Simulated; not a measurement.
# InP (F-43m): mode 4 T2 against volume, fitted and tested on a withheld row

The database entry behind the starting cell differs from later determinations by our own check (0.1 to 0.3 % short, probably kX units), so it need not match the best structure at ambient conditions.

System: InP (F-43m), 1 P and 1 In in the cell. From the study “Phonons of InP (F-43m) against volume”.

Method: DFT PBE, scalar-relativistic, plane waves, PAW; PAW set soft_1. Settings shared by all rows: cutoff 420 eV. The gap on the mesh falls to 0.12 eV within the series; members under 0.15 eV ran without the field response. With the field response the log warns that the k mesh is coarse for the force constants too, so the frequencies are to be taken as unconverged. These are harmonic frequencies at zero temperature: anharmonic shifts, linewidths and thermal expansion are left out. Only the zone centre was solved, so an instability at another wavevector cannot show here.

Without the LO-TO term; each mode is tracked from rest by its pattern, and modes that stay within 0.3 cm⁻¹ of each other stand once; shape and atoms are relaxed in each cell where symmetry leaves them free.

The table, with one value held back:

```
volume (Å³/atom)  mode 4 T2 (cm⁻¹)
          23.814            325.88
          24.343            316.82
          24.872            308.14
          25.401                 ?
          25.931            291.81
          26.195            287.93
           26.46            284.13
          26.989            276.73
          27.518            269.60
          28.047            262.73
```

In doubt: the program warns that the response may not be converged on this k-mesh (in some of the runs), which bears on the force constants and all frequencies.

Q: Choose a law, fit it, and give the withheld mode 4 T2 (volume = 25.401 Å³/atom).

**Law.** A mode obeys ln ω = const − γ ln V where its Grüneisen parameter γ is constant; over this range γ drifts, so a cubic in u = ln(V/26.195) is fitted. In symbols, ln ω = c0 + c1 u + c2 u² + c3 u³, with mode 4 T2 in cm⁻¹.

**Fit.** Least squares on 9 rows gives c0 = 5.6627, c1 = -1.3224, c2 = -0.26482 and c3 = -0.17648.

```
volume (Å³/atom)    ln ω  computed      fit  computed − fit
          23.814  5.7865    325.88  325.859           0.021
          24.343  5.7583    316.82  316.812           0.008
          24.872  5.7306    308.14  308.138           0.002
          25.931  5.6761    291.81  291.800           0.010
          26.195  5.6627    287.93  287.925           0.005
           26.46  5.6494    284.13  284.110           0.020
          26.989  5.6230    276.73  276.710           0.020
          27.518  5.5969    269.60  269.584           0.016
          28.047  5.5711    262.73  262.715           0.015
```

At u = 0 the slope gives γ = −c1 = 1.32, and γ changes by −2 c2 = 0.53 per unit of ln V.

**Prediction.** At volume = 25.401 Å³/atom, the fit gives ln ω = 5.7032, so the law predicts 299.813 cm⁻¹. The computed value is 299.81 cm⁻¹, within one unit of its last digit of the prediction. The row lies between fitted rows, so this is an interpolation.

Wall times in the study that this comes from, which may hold more runs than are used here (PBE, InP, 2 atoms, cutoff 420 eV), all on 4 threads of Arm Neoverse V1, shared host:

| run | k-mesh | runs | wall time |
| --- | --- | --- | --- |
| cell relaxation | 8×8×8 | 1 | 3 s |
| cell relaxation | 10×10×10 | 1 | 2.6 s |
| cell relaxation | 20×20×20 | 1 | 11 s |
| DFPT phonons and Raman tensors | 20×20×20 | 1 | 11 min |
| SCF | 20×20×20 | 9 | 4.2 to 4.9 s each |
| DFPT phonons | 20×20×20 | 9 | 37 s to 2.6 min each |

[Logs are printed without paths, hosts, clocks, repeated set-up lines and the standing remarks that a program may print on its own settings, such as how far it seeks lower states.]

[Hosts, paths, dates, database ids (printed as entryN), source tags and the programs' standing remarks are cut or masked in the printed files.]
